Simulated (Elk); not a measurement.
**RbCl (Fm-3m): optical spectra by all-electron TDDFT kernels and BSE**

Aim: the absorption spectrum of RbCl (Fm-3m) from independent particles, RPA, two TDDFT kernels and the Bethe-Salpeter equation.

Main program and level: Elk 11.2.3 (patched build); PBE with a scissors shift, linear response and BSE, all-electron APW+lo.

The database entry behind the starting cell differs from later determinations by our own check (about 0.5 % short), so it need not match the best structure at ambient conditions.

## Step 1: Set-up

The structure is cubic, space group Fm-3m (No. 225). Conventional cell: a = 6.548 Å, b = 6.548 Å, c = 6.548 Å, α = 90.00°, β = 90.00°, γ = 90.00°. Nearest to Rb lie 6 Cl at 3.27 Å. Nearest to Cl lie 6 Rb at 3.27 Å. Farther neighbours and most contacts between anions are not listed.

As a file:

```cif
data_structure
_symmetry_space_group_name_H-M 'P 1'
_symmetry_Int_Tables_number 1
_cell_length_a 4.6301
_cell_length_b 4.6301
_cell_length_c 4.6301
_cell_angle_alpha 60.000
_cell_angle_beta 60.000
_cell_angle_gamma 60.000
_cell_volume 70.19
loop_
_atom_site_label
_atom_site_type_symbol
_atom_site_fract_x
_atom_site_fract_y
_atom_site_fract_z
_atom_site_occupancy
Rb1 Rb 0.00000 0.00000 0.00000 1
Cl2 Cl 0.50000 0.50000 0.50000 1
```

The cell and positions come from the Crystallography Open Database and are kept as given unless a step says otherwise.

## Step 2: Ground state

Contents of elk.in:

```
tasks
  0

xctype
  20

rgkmax
  8.5

gmaxvr
  18.0

lmaxapw
  10

lmaxo
  8

nxlo
  2

lorbcnd
  .true.

autolinengy
  .true.

tshift
  .false.

ngridk
  6 6 6

swidth
  0.0005

maxscl
  80

sppath
  './'

avec
  -0.0000000000 6.1869633320 6.1869633320
  6.1869633320 0.0000000000 6.1869633320
  6.1869633320 6.1869633320 -0.0000000000

atoms
  2
  'Rb.in'
  1
  0.0000000000 0.0000000000 0.0000000000
  'Cl.in'
  1
  0.5000000000 0.5000000000 0.5000000000
```

Launch:

```bash
OMP_NUM_THREADS=4 elk > log
```

Numbers of over 12 decimals in the logs are rounded to 6 here.

Output:

```text
┌─────────────────────────┐
│ Elk code version 11.2.3 │
└─────────────────────────┘

All units are atomic (Hartree, Bohr, etc.)

┌─────────────────────────────────────────────────┐
│ Ground-state run starting from atomic densities │
└─────────────────────────────────────────────────┘

Lattice vectors :
  -0.000000000       6.186963332       6.186963332
   6.186963332       0.000000000       6.186963332
   6.186963332       6.186963332      -0.000000000

Reciprocal lattice vectors :
 -0.5077761876      0.5077761876      0.5077761876
  0.5077761876     -0.5077761876      0.5077761876
  0.5077761876      0.5077761876     -0.5077761876

Unit cell volume      :    473.6555408
Brillouin zone volume :   0.5236932583

Muffin-tin inner radius fraction :   0.1000000000E-01

Nuclei treated as point charges

Species : 1 (Rb)
 parameters loaded from : Rb.in
 name : rubidium
 nuclear charge    :   -37.00000000
 electronic charge :    37.00000000
 atomic mass :    155798.2686
 muffin-tin radius :    2.600000000
 number of radial points in muffin-tin :   1193
 inner part over the whole radius :   0.9947532429E-02
 number on inner part of muffin-tin    :    847
 approximate nuclear radius :   0.7999050501E-04
 number of mesh points to nuclear radius :    413
 atomic positions (lattice), magnetic fields (Cartesian) :
  1 :   0.00000000  0.00000000  0.00000000    0.00000000  0.00000000  0.00000000

Species : 2 (Cl)
 parameters loaded from : Cl.in
 name : chlorine
 nuclear charge    :   -17.00000000
 electronic charge :    17.00000000
 atomic mass :    64626.86550
 muffin-tin radius :    2.200000000
 number of radial points in muffin-tin :    793
 inner part over the whole radius :   0.9992010025E-02
 number on inner part of muffin-tin    :    555
 approximate nuclear radius :   0.6305718926E-04
 number of mesh points to nuclear radius :    253
 atomic positions (lattice), magnetic fields (Cartesian) :
  1 :   0.50000000  0.50000000  0.50000000    0.00000000  0.00000000  0.00000000

Total number of atoms per unit cell :    2
Total muffin-tin volume :    118.2244147
 ratio of muffin-tin to unit cell volume :   0.2495999826

Spin treatment :
 spin-unpolarised

Number of Bravais lattice symmetries :   48
Number of crystal symmetries         :   48
Crystal has inversion symmetry
Real symmetric eigensolver will be used

k-point grid :      6     6     6
k-point offset :    0.000000000       0.000000000       0.000000000
k-point set is reduced with full crystal symmetry group
Total number of k-points :       16

Muffin-tin radius times maximum |G+k| :    8.500000000
 using average radius
Maximum |G+k| for APW functions       :    3.541666667
Maximum (1/2)|G+k|²                   :    6.271701389
Maximum |G| for potential and density :    18.00000000
Constant for pseudocharge density :   12
 order of it for each species :   19  19
[...]
│ Loop number : 1 │
└─────────────────┘

Energies :
 Fermi                       :    -0.148509
 sum of occupied eigenvalues :     -2016.4229461418
 electron kinetic            :      3530.9021482200
 core electron kinetic       :      3473.8636001694
 Coulomb                     :     -6845.2288523855
 Coulomb potential           :     -5373.6792341701
 nuclear-nuclear             :     -362.56014487780
 electron-nuclear            :     -7596.5827157143
 Hartree                     :      1113.9140082067
 Madelung                    :     -4158.3892353004
 xc potential                :     -173.64586019158
 exchange                    :     -126.73069802066
 correlation                 :     -2.487544
 electron entropic           :    -0.11219803535503E-11
 total energy                :     -3443.5449466732

Difference between fixed linearisation and Fermi energies (dlefe) :  -0.1277959319

Density of states at Fermi energy :   0.1999662517E-06
 (states/Hartree/unit cell)

Estimated indirect band gap :   0.2159636218
 from k-point 1 to k-point 1
Estimated direct band gap   :   0.2159636218
 at k-point 1

Charges :
 core                        :    38.00000000
 valence                     :    16.00000000
 interstitial                :    2.813121785
 muffin-tins (core leakage)
  species : 1 (Rb)
   atom 1                    :    35.33390243     (  0.9279185643E-04)
  species : 2 (Cl)
   atom 1                    :    15.85297579     (  0.1478192520E-04)
 total in muffin-tins        :    51.18687821
 total calculated charge     :    53.99988238
 total charge                :    54.00000000
 error                       :   0.1176214260E-03

[... loops left out ...]

┌──────────────────┐
│ Loop number : 15 │
└──────────────────┘

Energies :
 Fermi                       :    -0.11735985331567E-02
 sum of occupied eigenvalues :     -2010.4205495814
 electron kinetic            :      3530.2132219692
 core electron kinetic       :      3473.1741552744
 Coulomb                     :     -6844.2028791852
 Coulomb potential           :     -5372.7354323003
 nuclear-nuclear             :     -362.56014487780
 electron-nuclear            :     -7595.2536849583
 Hartree                     :      1113.6109506509
 Madelung                    :     -4157.8351630350
 xc potential                :     -167.89833925032
 exchange                    :     -126.64999158926
 correlation                 :     -2.487330
 electron entropic           :    -0.10642158852749E-11
 total energy                :     -3443.1269789399

Difference between fixed linearisation and Fermi energies (dlefe) :  -0.1644309289

Density of states at Fermi energy :   0.1999623312E-06
 (states/Hartree/unit cell)

Estimated indirect band gap :   0.1858301771
 from k-point 1 to k-point 1
Estimated direct band gap   :   0.1858301771
 at k-point 1

Charges :
 core                        :    38.00000000
 valence                     :    16.00000000
 interstitial                :    2.907159050
 muffin-tins (core leakage)
  species : 1 (Rb)
   atom 1                    :    35.40873678     (  0.9278143559E-04)
  species : 2 (Cl)
   atom 1                    :    15.68410417     (  0.1516460713E-04)
 total in muffin-tins        :    51.09284095
 total calculated charge     :    53.99988163
 total charge                :    54.00000000
 error                       :   0.1183713824E-03

┌──────────────────────────────┐
│ Self-consistent loop stopped │
└──────────────────────────────┘

Wrote STATE.OUT
```

It took 14 s on 4 threads of Arm Neoverse V1, shared host; peak memory 0.21 GiB; 35 s of CPU time.

Gap 5.06 eV, least direct gap 5.06 eV on this mesh.

## Step 3: TB09 potential

The TB09 potential is fitted to give wider gaps than a GGA at the cost of a density functional; the difference of the two least direct gaps sets the scissors shift.

Edit elk.in of step 2 so:

```diff
@@ -4,3 +4,3 @@
 xctype
-  20
+  100 208 12
 
@@ -18,9 +18,3 @@
 
-nxlo
-  2
-
 lorbcnd
-  .true.
-
-autolinengy
   .true.
@@ -37,3 +31,12 @@
 maxscl
-  80
+  35
+
+mixtype
+  3
+
+epspot
+  1.e-5
+
+epsengy
+  1.0
```

Launch:

```bash
OMP_NUM_THREADS=4 elk > log
```

Output:

```text
┌─────────────────────────┐
│ Elk code version 11.2.3 │
└─────────────────────────┘

All units are atomic (Hartree, Bohr, etc.)

┌─────────────────────────────────────────────────┐
│ Ground-state run starting from atomic densities │
└─────────────────────────────────────────────────┘

Lattice vectors :
  -0.000000000       6.186963332       6.186963332
   6.186963332       0.000000000       6.186963332
   6.186963332       6.186963332      -0.000000000

Reciprocal lattice vectors :
 -0.5077761876      0.5077761876      0.5077761876
[...]
valence                     :    16.00000000
 interstitial                :    2.605874246
 muffin-tins (core leakage)
  species : 1 (Rb)
   atom 1                    :    35.49844500     (  0.8668068086E-04)
  species : 2 (Cl)
   atom 1                    :    15.89568075     (  0.1436219753E-04)
 total in muffin-tins        :    51.39412575
 total calculated charge     :    53.99988636
 total charge                :    54.00000000
 error                       :   0.1136410767E-03

Tran-Blaha '09 constant c :    1.396355812

┌──────────────────────────────┐
│ Self-consistent loop stopped │
└──────────────────────────────┘

Wrote STATE.OUT
[key lines of the parts left out:]
total energy                :     -3313.5660440533
```

It took 48 s on 4 threads; peak memory 0.22 GiB.

Gap 8.10 eV, least direct gap 8.10 eV on this mesh. The potential's own target was not met, but the gap had settled. The shift taken is 3.039 eV.

## Step 4: Shifted mesh for spectra

Spectra converge faster on a mesh shifted off the symmetry points, so the states are solved again there.

Edit elk.in of step 3 so:

```diff
@@ -4,3 +4,3 @@
 xctype
-  100 208 12
+  20
 
@@ -18,3 +18,9 @@
 
+nxlo
+  2
+
 lorbcnd
+  .true.
+
+autolinengy
   .true.
@@ -25,3 +31,3 @@
 ngridk
-  6 6 6
+  4 4 4
 
@@ -31,12 +37,9 @@
 maxscl
-  35
+  80
 
-mixtype
-  3
+vkloff
+  0.05 0.15 0.25
 
-epspot
-  1.e-5
-
-epsengy
-  1.0
+nempty
+  10
```

Launch:

```bash
OMP_NUM_THREADS=4 elk > log
```

Output:

```text
┌─────────────────────────┐
│ Elk code version 11.2.3 │
└─────────────────────────┘

All units are atomic (Hartree, Bohr, etc.)

┌─────────────────────────────────────────────────┐
│ Ground-state run starting from atomic densities │
└─────────────────────────────────────────────────┘

Lattice vectors :
  -0.000000000       6.186963332       6.186963332
   6.186963332       0.000000000       6.186963332
   6.186963332       6.186963332      -0.000000000

Reciprocal lattice vectors :
 -0.5077761876      0.5077761876      0.5077761876
[...]
Charges :
 core                        :    38.00000000
 valence                     :    16.00000000
 interstitial                :    2.907137627
 muffin-tins (core leakage)
  species : 1 (Rb)
   atom 1                    :    35.40873681     (  0.9278143266E-04)
  species : 2 (Cl)
   atom 1                    :    15.68412557     (  0.1516464743E-04)
 total in muffin-tins        :    51.09286237
 total calculated charge     :    53.99988163
 total charge                :    54.00000000
 error                       :   0.1183667129E-03

┌──────────────────────────────┐
│ Self-consistent loop stopped │
└──────────────────────────────┘

Wrote STATE.OUT
[key lines of the parts left out:]
total energy                :     -3443.1269773990
```

It took 32 s on 4 threads; peak memory 0.23 GiB.

Gap 5.14 eV, least direct gap 5.14 eV on this mesh.

## Step 5: Independent particles

The simplest spectrum: a sum over transitions, no local fields.

Edit elk.in of step 4 so:

```diff
@@ -1,3 +1,4 @@
 tasks
-  0
+  120
+  121
 
@@ -33,8 +34,2 @@
 
-swidth
-  0.0005
-
-maxscl
-  80
-
 vkloff
@@ -44,2 +39,20 @@
   10
+
+swidth
+  0.00551
+
+scissor
+  0.11167
+
+gmaxrf
+  2.5
+
+wplot
+  341 100 0
+  0.0 0.6282
+
+optcomp
+  1 1
+  2 2
+  3 3
```

Launch:

```bash
OMP_NUM_THREADS=4 elk > log
```

Output:

```text
┌─────────────────────────────────┐
│ Elk code version 11.2.3 started │
└─────────────────────────────────┘

Info(readinput): the functional depends on the density's gradient
 muffin-tin radial points multiplied by    2.00000
 (not where nrmtscf is given)

┌────────────────────┐
│ Current task : 120 │
└────────────────────┘

Info(genpmat): 1 of 64 k-points
Info(genpmat): 2 of 64 k-points
[... further progress lines ...]

Info(writepmat):
 momentum matrix elements written to file PMAT.OUT

┌────────────────────┐
│ Current task : 121 │
└────────────────────┘
Info(dielectric): 1 of 64 k-points
Info(dielectric): 3 of 64 k-points
[... further progress lines ...]

Info(dielectric):
 dielectric tensor written to EPSILON_ij.OUT
 optical conductivity written to SIGMA_ij.OUT
 for components
  i = 1, j = 1
  i = 2, j = 2
  i = 3, j = 3

┌──────────────────┐
│ Elk code stopped │
└──────────────────┘
```

Elapsed: 1.8 s, on 4 threads; peak memory 0.17 GiB; 5.6 s of CPU time.

ε(0) = 2.23, tallest peak 3.56 at 12.78 eV.

## Step 6: RPA with local fields

Local fields come in through the Hartree kernel.

Edit elk.in of step 5 so:

```diff
@@ -1,4 +1,3 @@
 tasks
-  120
-  121
+  320
 
@@ -47,3 +46,3 @@
 gmaxrf
-  2.5
+  1.5
 
@@ -57,2 +56,5 @@
   3 3
+
+fxctype
+  1
```

Launch:

```bash
OMP_NUM_THREADS=4 elk > log
```

Output:

```text
┌─────────────────────────────────┐
│ Elk code version 11.2.3 started │
└─────────────────────────────────┘

Info(readinput): the functional depends on the density's gradient
 muffin-tin radial points multiplied by    2.00000
 (not where nrmtscf is given)

┌────────────────────┐
│ Current task : 320 │
└────────────────────┘
Info(tddftlr): 1 of 64 k-points
Info(tddftlr): 2 of 64 k-points
[... further progress lines ...]

Info(tddftlr):
 Dielectric tensor written to EPSILON_TDDFT_ij.OUT
 Inverse written to EPSINV_TDDFT_ij.OUT
 Macroscopic part written to EPSM_TDDFT_ij.OUT
 for components
  i = 1, j = 1
  i = 2, j = 2
  i = 3, j = 3

 Faraday angle parameters Δδ and Δβ written to FARADAY.OUT
 MOKE Kerr angle written to KERR_TDDFT.OUT
 Magnetic linear dichroism (MLD) spectrum written to MLD.OUT

 Note that the q-vector is zero and therefore the head of the
 tensor is a 3 × 3 matrix and the wings are 3 × ngrf matrices

┌──────────────────┐
│ Elk code stopped │
└──────────────────┘
```

The job ended after 5 s (4 threads; peak memory 0.18 GiB; 18 s of CPU time).

ε(0) = 1.96, tallest peak 2.76 at 13.94 eV.

## Step 7: Bootstrap kernel

The bootstrap kernel is long-ranged and tied to the screening, and can bind an exciton.

Edit elk.in of step 6 so:

```diff
@@ -58,3 +58,3 @@
 fxctype
-  1
+  210
```

Launch:

```bash
OMP_NUM_THREADS=4 elk > log
```

Output:

```text
┌─────────────────────────────────┐
│ Elk code version 11.2.3 started │
└─────────────────────────────────┘

Info(readinput): the functional depends on the density's gradient
 muffin-tin radial points multiplied by    2.00000
 (not where nrmtscf is given)

┌────────────────────┐
│ Current task : 320 │
└────────────────────┘
Info(tddftlr): 1 of 64 k-points
Info(tddftlr): 2 of 64 k-points
[... further progress lines ...]
Info(tddftlr): done 10 bootstrap iterations
 head of matrix v⁻¹⸍² f_xc v⁻¹⸍² :   0.3008338929
  multiplied by -4π gives α :   -3.780390192
Info(tddftlr): done 20 bootstrap iterations
 head of matrix v⁻¹⸍² f_xc v⁻¹⸍² :   0.3005133943
  multiplied by -4π gives α :   -3.776362687

Info(tddftlr):
 Dielectric tensor written to EPSILON_TDDFT_ij.OUT
 Inverse written to EPSINV_TDDFT_ij.OUT
 Macroscopic part written to EPSM_TDDFT_ij.OUT
 for components
  i = 1, j = 1
  i = 2, j = 2
  i = 3, j = 3

 Faraday angle parameters Δδ and Δβ written to FARADAY.OUT
 MOKE Kerr angle written to KERR_TDDFT.OUT
 Magnetic linear dichroism (MLD) spectrum written to MLD.OUT

 Note that the q-vector is zero and therefore the head of the
 tensor is a 3 × 3 matrix and the wings are 3 × ngrf matrices

┌──────────────────┐
│ Elk code stopped │
└──────────────────┘
```

The job ended after 5.4 s (4 threads; peak memory 0.18 GiB; 19 s of CPU time).

ε(0) = 2.31, tallest peak 4.99 at 9.12 eV.

## Step 8: Adiabatic LDA kernel

A local kernel lacks the 1/q² term that binds excitons in a solid.

Edit elk.in of step 7 so:

```diff
@@ -58,3 +58,3 @@
 fxctype
-  210
+  3
```

Launch:

```bash
OMP_NUM_THREADS=4 elk > log
```

Output:

```text
┌─────────────────────────────────┐
│ Elk code version 11.2.3 started │
└─────────────────────────────────┘

Info(readinput): the functional depends on the density's gradient
 muffin-tin radial points multiplied by    2.00000
 (not where nrmtscf is given)

┌────────────────────┐
│ Current task : 320 │
└────────────────────┘
Info(tddftlr): 1 of 64 k-points
Info(tddftlr): 2 of 64 k-points
[... further progress lines ...]

Info(tddftlr):
 Dielectric tensor written to EPSILON_TDDFT_ij.OUT
 Inverse written to EPSINV_TDDFT_ij.OUT
 Macroscopic part written to EPSM_TDDFT_ij.OUT
 for components
  i = 1, j = 1
  i = 2, j = 2
  i = 3, j = 3

 Faraday angle parameters Δδ and Δβ written to FARADAY.OUT
 MOKE Kerr angle written to KERR_TDDFT.OUT
 Magnetic linear dichroism (MLD) spectrum written to MLD.OUT

 Note that the q-vector is zero and therefore the head of the
 tensor is a 3 × 3 matrix and the wings are 3 × ngrf matrices

┌──────────────────┐
│ Elk code stopped │
└──────────────────┘
```

The job ended after 7.8 s (4 threads; peak memory 0.19 GiB; 21 s of CPU time).

ε(0) = 2.05, tallest peak 3.20 at 13.89 eV.

## Step 9: Inverse dielectric matrix

The static inverse dielectric matrix screens the electron-hole attraction in the next steps.

Edit elk.in of step 8 so:

```diff
@@ -1,3 +1,3 @@
 tasks
-  320
+  180
 
@@ -46,3 +46,3 @@
 gmaxrf
-  1.5
+  2.5
 
@@ -56,5 +56,2 @@
   3 3
-
-fxctype
-  3
```

Launch:

```bash
OMP_NUM_THREADS=4 elk > log
```

Output:

```text
┌─────────────────────────────────┐
│ Elk code version 11.2.3 started │
└─────────────────────────────────┘

Info(readinput): the functional depends on the density's gradient
 muffin-tin radial points multiplied by    2.00000
 (not where nrmtscf is given)

┌────────────────────┐
│ Current task : 180 │
└────────────────────┘

Info(epsinv): 1 of 8 q-points
Info(epsinv): 2 of 8 q-points
[... further progress lines ...]

Info(writeepsinv):
 inverse RPA dielectric function, ϵ⁻¹(G,G',q,w), written to EPSINV.OUT

┌──────────────────┐
│ Elk code stopped │
└──────────────────┘
```

Wall time 64 s (4 threads); peak memory 0.18 GiB; 4.2 min of CPU time.

## Step 10: BSE

Light makes an electron and a hole together. The Bethe-Salpeter equation adds their screened attraction and their exchange, in a window of bands around the gap.

Edit elk.in of step 9 so:

```diff
@@ -1,3 +1,5 @@
 tasks
-  180
+  185
+  186
+  187
 
@@ -57,2 +59,8 @@
 
+nvbse
+  3
+
+ncbse
+  3
+
 sppath
```

Launch:

```bash
OMP_NUM_THREADS=4 elk > log
```

Output:

```text
┌─────────────────────────────────┐
│ Elk code version 11.2.3 started │
└─────────────────────────────────┘

Info(readinput): the functional depends on the density's gradient
 muffin-tin radial points multiplied by    2.00000
 (not where nrmtscf is given)

┌────────────────────┐
│ Current task : 185 │
└────────────────────┘

Info(writehmlbse): setting up BSE Hamiltonian matrix
Info(hmlxbse): 1 of 64 k-points
Info(hmlxbse): 2 of 64 k-points
[... further progress lines ...]

Info(writehmlbse): BSE Hamiltonian matrix written to HMLBSE.OUT

┌────────────────────┐
│ Current task : 186 │
└────────────────────┘
Info(writeevbse): diagonalising the BSE Hamiltonian matrix

Info(writeevbse):
 BSE eigenvectors and eigenvalues written to EVBSE.OUT
 BSE eigenvalues written to EIGVAL_BSE.OUT

┌────────────────────┐
│ Current task : 187 │
└────────────────────┘

Info(dielectric_bse):
 dielectric tensor written to EPSILON_BSE_ij.OUT
 for components
  i = 1, j = 1
  i = 2, j = 2
  i = 3, j = 3

┌──────────────────┐
│ Elk code stopped │
└──────────────────┘
```

Wall time 53 s (4 threads); peak memory 0.19 GiB; 3.6 min of CPU time.

ε(0) = 1.60, tallest peak 4.10 at 6.82 eV; lowest state 6.797 eV.

The ε₂, BSE has structure finer than the step of the table below, so its rows give means over 0.5 eV, whole bins alone (the curve runs from 0 to 17.0 eV). Peaks (eV: height): 6.82: 4.10, 7.62: 3.42, 7.97: 3.21, 11.48: 1.43.

Broadening 0.15 eV; scissors 3.04 eV from TB09; shifted mesh; transition window only; mean of xx, yy and zz. Limits: finite bands, cutoff and mesh; exciton not shown settled in the k mesh. ε₂, BSE against photon energy; means over each step:

| photon energy (eV) | ε₂, BSE |
| --- | --- |
| 0.5 | 0.00145 |
| 1.0 | 0.00297 |
| 1.5 | 0.00466 |
| 2.0 | 0.00663 |
| 2.5 | 0.00904 |
| 3.0 | 0.0121 |
| 3.5 | 0.0164 |
| 4.0 | 0.0225 |
| 4.5 | 0.0321 |
| 5.0 | 0.0492 |
| 5.5 | 0.0854 |
| 6.0 | 0.198 |
| 6.5 | 1.25 |
| 7.0 | 2.17 |
| 7.5 | 2.16 |
| 8.0 | 2.42 |
| 8.5 | 1.15 |
| 9.0 | 1.13 |
| 9.5 | 0.958 |
| 10.0 | 0.975 |
| 10.5 | 0.463 |
| 11.0 | 0.454 |
| 11.5 | 1.13 |
| 12.0 | 0.435 |
| 12.5 | 0.138 |
| 13.0 | 0.0472 |
| 13.5 | 0.0271 |
| 14.0 | 0.0188 |
| 14.5 | 0.0141 |
| 15.0 | 0.0111 |
| 15.5 | 0.00900 |
| 16.0 | 0.00748 |
| 16.5 | 0.00632 |

(Part 1 of 2 ends here.)

[Paths, hosts, dates, memory and timing lines, banners, echoed tables and standing remarks are left out of the program output.]

[Logs are printed without paths, hosts, clocks, repeated set-up lines and the standing remarks that a program may print on its own settings, such as how far it seeks lower states.]

[Runs of the session that timed out or met a known fault of the program may be left out.]

[Hosts, paths, dates, database ids (printed as entryN), source tags and the programs' standing remarks are cut or masked in the printed files.]
